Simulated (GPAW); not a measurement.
**BaO2 (I4/mmm): G0W0 on several meshes in GPAW**

How does the mesh move the gap of BaO2 (I4/mmm)?

Main program and level: GPAW 26.7.0; LDA and many-body steps on it, plane waves.

### Step 1. Set-up

It takes space group I4/mmm (No. 139, tetragonal). Conventional cell: a = 3.802 Å, b = 3.802 Å, c = 6.779 Å, α = 90.00°, β = 90.00°, γ = 90.00°. Nearest to Ba lie 10 O at 2.65 to 2.79 Å. Nearest to O lie 1 O at 1.48 Å and 5 Ba at 2.65 to 2.79 Å. Farther neighbours and most contacts between anions are not listed.

Structure file:

```xyz
3
Lattice="-1.9008 1.9008 3.3893 1.9008 -1.9008 3.3893 1.9008 1.9008 -3.3893" Properties=species:S:1:pos:R:3 pbc="T T T"
Ba    0.0000    0.0000    0.0000
O     0.0000    0.0000    2.6484
O     0.0000    0.0000    4.1302
```

The cell and positions come from the Crystallography Open Database and are kept as given unless a step says otherwise. Spin-orbit coupling is left out unless a step names it.

### Step 2. Empty states on the mesh, 4×4×4 mesh, 324 bands

This step: GPAW 26.7.0; DFT, LDA, plane waves, PAW.

The sums over transitions need many empty states on a uniform mesh; this step solves for them.

The input, run.py:

```python
import json
import numpy as np
from gpaw.mpi import world
from gpaw import GPAW

calc = GPAW('gs.gpw').fixed_density(kpts={'size': (4, 4, 4), 'gamma': True},
    parallel={'domain': 1, 'band': 1},
    txt='nscf.txt')
calc.diagonalize_full_hamiltonian(nbands=324)
calc.write('full.gpw', mode='all')
res = {}
kpts = calc.get_ibz_k_points()
res['kpts'] = kpts
res['eigenvalues'] = [calc.get_eigenvalues(kpt=k) for k in range(len(kpts))]
res['n_electrons'] = calc.get_number_of_electrons()

if world.rank == 0:
    with open('result.json', 'w') as f:
        json.dump(res, f, default=lambda x: x.tolist())
```

Launch:

```sh
$ mpirun -n 4 gpaw python run.py
```

Numbers of over 12 decimals in the logs are rounded to 6 here.

What it wrote:

```text
Diagonalizing LCAO Hamiltonian
Converting LCAO to pw mode
convergence criteria:
- Maximum integral of absolute [eigenst]ate change: 4e-08 eV^2 / valence electron
maximum number of iterations: 100

SCF iterations
|iter     |     time |      energy | eigst |  dens |
|iter:   1|  |             | +1.98 |       |
|iter:   2|  |             | +0.30 |       |
|iter:   3|  |             | -0.91 |       |
[...]
|iter:   8|  |             | -6.28 |       |
|iter:   9|  |             | -7.23 |       |
|iter:  10|  |             | -8.03c|       |
SCF steps: 10
  __  _  _
 | _ |_)|_||  |
 |__||  | ||/\| - 26.7.0

Input parameters:
  mode=PW(ecut=600.0),
  convergence={'density': 1e-06, 'bands': -3},
  gpts=array([25, 25, 25]),
  kpts=MonkhorstPack(size=(4, 4, 4), gamma=True),
  maxiter=100,
  nbands=18,
  occupations=Occupations(name='fermi-dirac', width=0.001, fixmagmom=False),
  parallel={'domain': 1, 'band': 1},
  xc=XC(name='LDA')
Matrix size: 1661x1661
# Writing to full.gpw (mode='all')
  [... matrices ...]

timing:  # [seconds]
  Total: 17.875  # ━━━━━━━━━━━━━━━━━━━━━━━━━━━━━━━━━━━━━━━━━━━━━━━━━━━━━━━━━━
```

Run time: 22 s. Hardware: 4 MPI ranks of Arm Neoverse V2, shared host; peak memory 1.6 GiB; 86 s of CPU time.

Numbers from this step:

```yaml
gap: 1.972 eV
k_of_the_valence_top: 0.5, 0.5, 0.5
k_of_the_conduction_bottom: 0.5, 0.5, 0.5
least_direct_gap: 1.972 eV
k_points_computed: 13
lowest_point_of_the_top_converged_band_above_the_valence_top: 182.0630 eV
```

On this mesh the gap is 1.972 eV.

### Step 3. 4×4×4

G0W0 replaces the xc potential by the self-energy, built once from these orbitals. Only a window of levels is corrected, while the sums run over the empty bands that the input names.

This step: G0W0 on LDA, plane waves, PAW.

The input, run.py:

```python
import json
import numpy as np
from gpaw.mpi import world
from gpaw.response.g0w0 import G0W0

gw = G0W0('full.gpw',
    filename='gw',
    kpts=[0, 12],
    bands=(9, 13),
    ecut=60,
    nbands=51,
    integrate_gamma='WS',
    ppa=True)
gw.calculate()
res = {mode: {k: v for k, v in r.items() if k != 'sigma_eskwn'}
       for mode, r in gw.all_results.items()}

if world.rank == 0:
    with open('result.json', 'w') as f:
        json.dump(res, f, default=lambda x: x.tolist())
```

Launch:

```sh
$ mpirun -n 4 gpaw python run.py
```

What it wrote:

```text
Using integrator: PointIntegrator
FrequencyGridDescriptor(from 0.000+0.000j to 0.000+27.211j eV, 2 points)
Nonperiodic BCs:  [False False False]
Using integrator: PointIntegrator
FrequencyGridDescriptor(from 0.000+0.000j to 0.000+27.211j eV, 2 points)
Nonperiodic BCs:  [False False False]
  ___  _ _ _
 |   || | | |
 | | || | | |
 |__ ||_____|
 |___|

BZ k-points: Symmetries present (total): 16

  [... matrices ...]
64 k-points: 4 x 4 x 4 Monkhorst-Pack grid + [1/8,1/8,1/8]
13 k-points in the irreducible part of the Brillouin zone
       k-points in crystal coordinates                weights
   0:     0.00000000    0.00000000    0.00000000          1/64
   1:     0.25000000   -0.25000000    0.00000000          4/64
   2:     0.25000000   -0.25000000    0.25000000          4/64
   3:     0.25000000    0.00000000    0.00000000          8/64
   4:     0.25000000    0.25000000   -0.25000000          2/64
   5:     0.25000000    0.25000000    0.25000000          2/64
   6:     0.50000000    0.00000000    0.25000000          8/64
   7:     0.50000000    0.00000000    0.50000000          4/64
   8:     0.50000000    0.25000000    0.25000000         16/64
   9:     0.50000000    0.25000000    0.50000000          8/64
          ...
  12:     0.50000000    0.50000000    0.50000000          1/64

Distributing spins, k-points and bands (1 x 2 x 4) over 4 processes
Number of blocks: 1

Quasi particle states:
k-points (IBZ indices): [0, 12]
Band range: (9, 13)
  [... matrices ...]
Computational parameters:
Plane wave cut-off: 60 eV
Number of bands: 51
Coulomb cutoff: None
Broadening: 0.1 eV

fxc modes: GW
Kernel: RPA
Using Godby-Needs plasmon-pole approximation:
  Fitting energy: i*E0, E0 = 1.000 Hartree
Summing all q:

Calculating screened Coulomb potential
No Coulomb truncation
FrequencyGridDescriptor(from 0.000+0.000j to 0.000+27.211j eV, 2 points)
Removing empty qpoint cache files...

Calculating chi0 body with:
    Ground state adapter containing:
    Number of spins: 1
    Number of kpoints: 64
    Number of irreducible kpoints: 13
    Number of completely occupied states: 11
    Number of partially occupied states: 11
    Occupied states memory: 2.622604 M / cpu

    Linear response parametrization:
    q_c: [0.0, 0.0, 0.0]
    Number of frequency points: 2
    Planewave cutoff: 60.0
    Number of bands: 51
    Number of planewaves: 61
    Broadening (eta): 1e-06
    comm.size: 4
    kncomm.size: 4
    blockcomm.size: 1

    Memory estimate of potentially large arrays:
        chi0_wGG: 0.113556 M / cpu
Integrating chi0 body.

Symmetries of q_c:
    Direct symmetries (Uq -> q): 16
    Indirect symmetries (TUq -> q): 0
In total 16 allowed symmetries.

  [... matrices ...]
13 groups of equivalent kpoints. 79.6875% reduction.

Integral kind: response function
Integrating chi0 head and wings.

Symmetries of q_c:
    Direct symmetries (Uq -> q): 16
    Indirect symmetries (TUq -> q): 0
In total 16 allowed symmetries.

  [... matrices ...]
13 groups of equivalent kpoints. 79.6875% reduction.

Integral kind: response function wings

Calculating chi0 body with:
    Ground state adapter containing:
    Number of spins: 1
    Number of kpoints: 64
    Number of irreducible kpoints: 13
    Number of completely occupied states: 11
    Number of partially occupied states: 11
    Occupied states memory: 2.622604 M / cpu

[... the further q-points ...]

Results:
f:      Occupation numbers
eps:     KS-eigenvalues [eV]
vxc:     KS vxc [eV]
exx:     Exact exchange [eV]
sigma:   Self-energies [eV]
dsigma:  Self-energy derivatives
Z:       Renormalization factors
qp:      QP-energies [eV]

k-point 0 (0): (0.000, 0.000, 0.000)                GW
band       f     eps     vxc     exx   sigma  dsigma       Z      qp
                                                                   GW
   9   1.000   5.705 -18.693 -24.187   4.595  -0.268   0.788   4.996
  10   1.000   5.705 -18.693 -24.187   4.595  -0.268   0.788   4.996
  11   0.000  10.081 -11.282  -5.851  -3.611  -0.161   0.862  11.649
  12   0.000  11.343 -12.223  -6.831  -3.640  -0.163   0.860  12.849

k-point 1 (12): (0.500, 0.500, 0.500)                GW
band       f     eps     vxc     exx   sigma  dsigma       Z      qp
                                                                   GW
   9   1.000   6.915 -21.180 -26.691   4.893  -0.269   0.788   6.427
  10   1.000   6.915 -21.180 -26.691   4.893  -0.269   0.788   6.427
  11   0.000   8.887 -10.454  -5.375  -3.494  -0.158   0.864  10.257
  12   0.000  11.186 -21.207 -13.602  -4.220  -0.263   0.792  13.866
```

It took 18 s on 4 MPI ranks; peak memory 1.2 GiB; 72 s of CPU time.

Numbers from this step:

```yaml
g0w0_gap_on_the_points_computed: 3.830 eV
least_direct_g0w0_gap_on_the_computed_points: 3.830 eV
z_at_the_valence_top: 0.7883
z_at_the_conduction_bottom: 0.8638
starting_gap_on_the_mesh: 1.972 eV
k_of_the_valence_top: 0.5, 0.5, 0.5
k_of_the_conduction_bottom: 0.5, 0.5, 0.5
```

The gap on the mesh goes from 1.97 eV to 3.83 eV, a correction of +1.86 eV.

### Step 4. Empty states on the mesh, 6×6×6 mesh, 61 bands

This step: DFT, LDA, plane waves, PAW.

The input, run.py:

```python
import json
import numpy as np
from gpaw.mpi import world
from gpaw import GPAW

calc = GPAW('gs.gpw').fixed_density(kpts={'size': (6, 6, 6), 'gamma': True},
    nbands=71,
    convergence={'bands': 61},
    txt='nscf.txt')
calc.write('full.gpw', mode='all')
res = {}
kpts = calc.get_ibz_k_points()
res['kpts'] = kpts
res['eigenvalues'] = [calc.get_eigenvalues(kpt=k) for k in range(len(kpts))]
res['n_electrons'] = calc.get_number_of_electrons()

if world.rank == 0:
    with open('result.json', 'w') as f:
        json.dump(res, f, default=lambda x: x.tolist())
```

Launch:

```sh
$ mpirun -n 4 gpaw python run.py
```

What it wrote:

```text
Diagonalizing LCAO Hamiltonian
Converting LCAO to pw mode
convergence criteria:
- Maximum integral of absolute [eigenst]ate change: 4e-08 eV^2 / valence electron
maximum number of iterations: 100

SCF iterations
|iter     |     time |      energy | eigst |  dens |
|iter:   1|  |             | +3.98 |       |
|iter:   2|  |             | +2.73 |       |
|iter:   3|  |             | +1.44 |       |
[...]
|iter:  11|  |             | -6.70 |       |
|iter:  12|  |             | -7.15 |       |
|iter:  13|  |             | -7.50c|       |
SCF steps: 13
  __  _  _
 | _ |_)|_||  |
 |__||  | ||/\| - 26.7.0

Input parameters:
  mode=PW(ecut=600.0),
  convergence={'bands': 61},
  gpts=array([25, 25, 25]),
  kpts=MonkhorstPack(size=(6, 6, 6), gamma=True),
  maxiter=100,
  nbands=71,
  occupations=Occupations(name='fermi-dirac', width=0.001, fixmagmom=False),
  parallel={},
  xc=XC(name='LDA')
# Writing to full.gpw (mode='all')
  [... matrices ...]

timing:  # [seconds]
  Total: 0.040  # ━━━━━━━━━━━━━━━━━━━━━━━━━━━━━━━━━━━━━━━━━━━━━━━━━━━━━━━━━━━
```

The job ended after 20 s (4 MPI ranks; peak memory 0.77 GiB; 79 s of CPU time).

This step gave:

* gap: 1.972 eV
* k of the valence top: 0.5, 0.5, 0.5
* k of the conduction bottom: 0.5, 0.5, 0.5
* least direct gap: 1.972 eV
* k points computed: 30
* lowest point of the top converged band, above the valence top: 48.97 eV

On this mesh the gap is 1.972 eV.

### Step 5. 6×6×6

This step: G0W0 on LDA, plane waves, PAW.

The input, run.py:

```python
import json
import numpy as np
from gpaw.mpi import world
from gpaw.response.g0w0 import G0W0

gw = G0W0('full.gpw',
    filename='gw',
    kpts=[0, 29],
    bands=(9, 13),
    ecut=60,
    nbands=51,
    integrate_gamma='WS',
    ppa=True)
gw.calculate()
res = {mode: {k: v for k, v in r.items() if k != 'sigma_eskwn'}
       for mode, r in gw.all_results.items()}

if world.rank == 0:
    with open('result.json', 'w') as f:
        json.dump(res, f, default=lambda x: x.tolist())
```

Launch:

```sh
$ mpirun -n 4 gpaw python run.py
```

What it wrote:

```text
Using integrator: PointIntegrator
FrequencyGridDescriptor(from 0.000+0.000j to 0.000+27.211j eV, 2 points)
Nonperiodic BCs:  [False False False]
Using integrator: PointIntegrator
FrequencyGridDescriptor(from 0.000+0.000j to 0.000+27.211j eV, 2 points)
Nonperiodic BCs:  [False False False]
  ___  _ _ _
 |   || | | |
 | | || | | |
 |__ ||_____|
 |___|

BZ k-points: Symmetries present (total): 16

  [... matrices ...]
216 k-points: 6 x 6 x 6 Monkhorst-Pack grid + [1/12,1/12,1/12]
30 k-points in the irreducible part of the Brillouin zone
       k-points in crystal coordinates                weights
   0:     0.00000000    0.00000000    0.00000000          1/216
   1:     0.16666667   -0.16666667    0.00000000          4/216
   2:     0.16666667   -0.16666667    0.16666667          4/216
[...]
9:     0.33333333   -0.16666667    0.16666667          8/216
          ...
  29:     0.50000000    0.50000000    0.50000000          1/216

Distributing spins, k-points and bands (1 x 2 x 4) over 4 processes
Number of blocks: 1

Quasi particle states:
k-points (IBZ indices): [0, 29]
Band range: (9, 13)
  [... matrices ...]
Computational parameters:
Plane wave cut-off: 60 eV
Number of bands: 51
Coulomb cutoff: None
Broadening: 0.1 eV

fxc modes: GW
Kernel: RPA
Using Godby-Needs plasmon-pole approximation:
  Fitting energy: i*E0, E0 = 1.000 Hartree
Summing all q:

Calculating screened Coulomb potential
No Coulomb truncation
FrequencyGridDescriptor(from 0.000+0.000j to 0.000+27.211j eV, 2 points)
Removing empty qpoint cache files...

Calculating chi0 body with:
    Ground state adapter containing:
    Number of spins: 1
    Number of kpoints: 216
    Number of irreducible kpoints: 30
    Number of completely occupied states: 11
[...]
Number of frequency points: 2
    Planewave cutoff: 60.0
    Number of bands: 51
    Number of planewaves: 61
    Broadening (eta): 1e-06
    comm.size: 4
    kncomm.size: 4
    blockcomm.size: 1

    Memory estimate of potentially large arrays:
        chi0_wGG: 0.113556 M / cpu
Integrating chi0 body.

Symmetries of q_c:
    Direct symmetries (Uq -> q): 16
    Indirect symmetries (TUq -> q): 0
In total 16 allowed symmetries.

  [... matrices ...]
30 groups of equivalent kpoints. 86.111111% reduction.

Integral kind: response function
Integrating chi0 head and wings.

Symmetries of q_c:
    Direct symmetries (Uq -> q): 16
    Indirect symmetries (TUq -> q): 0
In total 16 allowed symmetries.

  [... matrices ...]
30 groups of equivalent kpoints. 86.111111% reduction.

Integral kind: response function wings

Calculating chi0 body with:
    Ground state adapter containing:
    Number of spins: 1
    Number of kpoints: 216
    Number of irreducible kpoints: 30
    Number of completely occupied states: 11
    Number of partially occupied states: 11
[... the further q-points ...]

Results:
f:      Occupation numbers
eps:     KS-eigenvalues [eV]
vxc:     KS vxc [eV]
exx:     Exact exchange [eV]
sigma:   Self-energies [eV]
dsigma:  Self-energy derivatives
Z:       Renormalization factors
qp:      QP-energies [eV]

k-point 0 (0): (0.000, 0.000, 0.000)                GW
band       f     eps     vxc     exx   sigma  dsigma       Z      qp
                                                                   GW
   9   1.000   5.705 -18.693 -24.184   4.599  -0.260   0.794   4.997
  10   1.000   5.705 -18.693 -24.184   4.599  -0.260   0.794   4.997
  11   0.000  10.081 -11.282  -5.851  -3.610  -0.161   0.862  11.650
[...]
k-point 1 (29): (0.500, 0.500, 0.500)                GW
band       f     eps     vxc     exx   sigma  dsigma       Z      qp
                                                                   GW
[...]
11   0.000   8.887 -10.454  -5.376  -3.492  -0.157   0.864  10.258
  12   0.000  11.186 -21.207 -13.602  -4.219  -0.260   0.794  13.873
```

Run time: 93 s. Hardware: 4 MPI ranks; peak memory 1.8 GiB; 6.2 min of CPU time.

This step gave:

| Quantity | Value |
| --- | --- |
| G0W0 gap on the points computed | 3.825 eV |
| least direct G0W0 gap on the computed points | 3.825 eV |
| Z at the valence top | 0.7871 |
| Z at the conduction bottom | 0.8639 |
| starting gap on the mesh | 1.972 eV |
| k of the valence top | 0.5, 0.5, 0.5 |
| k of the conduction bottom | 0.5, 0.5, 0.5 |

Against G0W0 in GPAW (4×4×4 mesh, 51 bands, screening to 60 eV, Godby-Needs plasmon pole), the gap moves by −0.004 eV.

### Step 6. Side by side

Times are wall times on 4 MPI ranks of Arm Neoverse V2, shared host, good to a factor of about two.

```
  run   mesh  bands  screening cutoff (eV)  DFT gap (eV)  gap on the mesh (eV)  direct (eV)  time
4×4×4  4×4×4     51                     60         1.972                 3.830        3.830  18 s
6×6×6  6×6×6     51                     60         1.972                 3.825        3.825  93 s
```

### Step 7. Summary of results

```json
{
 "4×4×4": "3.830 eV",
 "6×6×6": "3.825 eV",
 "known limits": "not at the basis limit; no spin-orbit coupling"
}
```

6×6×6: −0.004 eV against 4×4×4. Bands and cutoff are finite, so the gap is not at the basis limit. The miss can reach some tenths of an eV and take either sign; the mesh is an error of its own. These stock PAW sets were not made for GW. In the G0W0 runs levels were corrected at 2 k points alone, so a gap called «on the mesh» is the least over those, and an edge elsewhere would be missed. The many-body steps are scalar-relativistic: spin-orbit coupling is not in them.

[Paths, hosts, dates, memory and timing lines, banners, echoed tables and standing remarks are left out of the program output.]

[Logs are printed without paths, hosts, clocks, repeated set-up lines and the standing remarks that a program may print on its own settings, such as how far it seeks lower states.]

[Runs of the session that timed out or met a known fault of the program may be left out.]

[Hosts, paths, dates, database ids (printed as entryN), source tags and the programs' standing remarks are cut or masked in the printed files.]
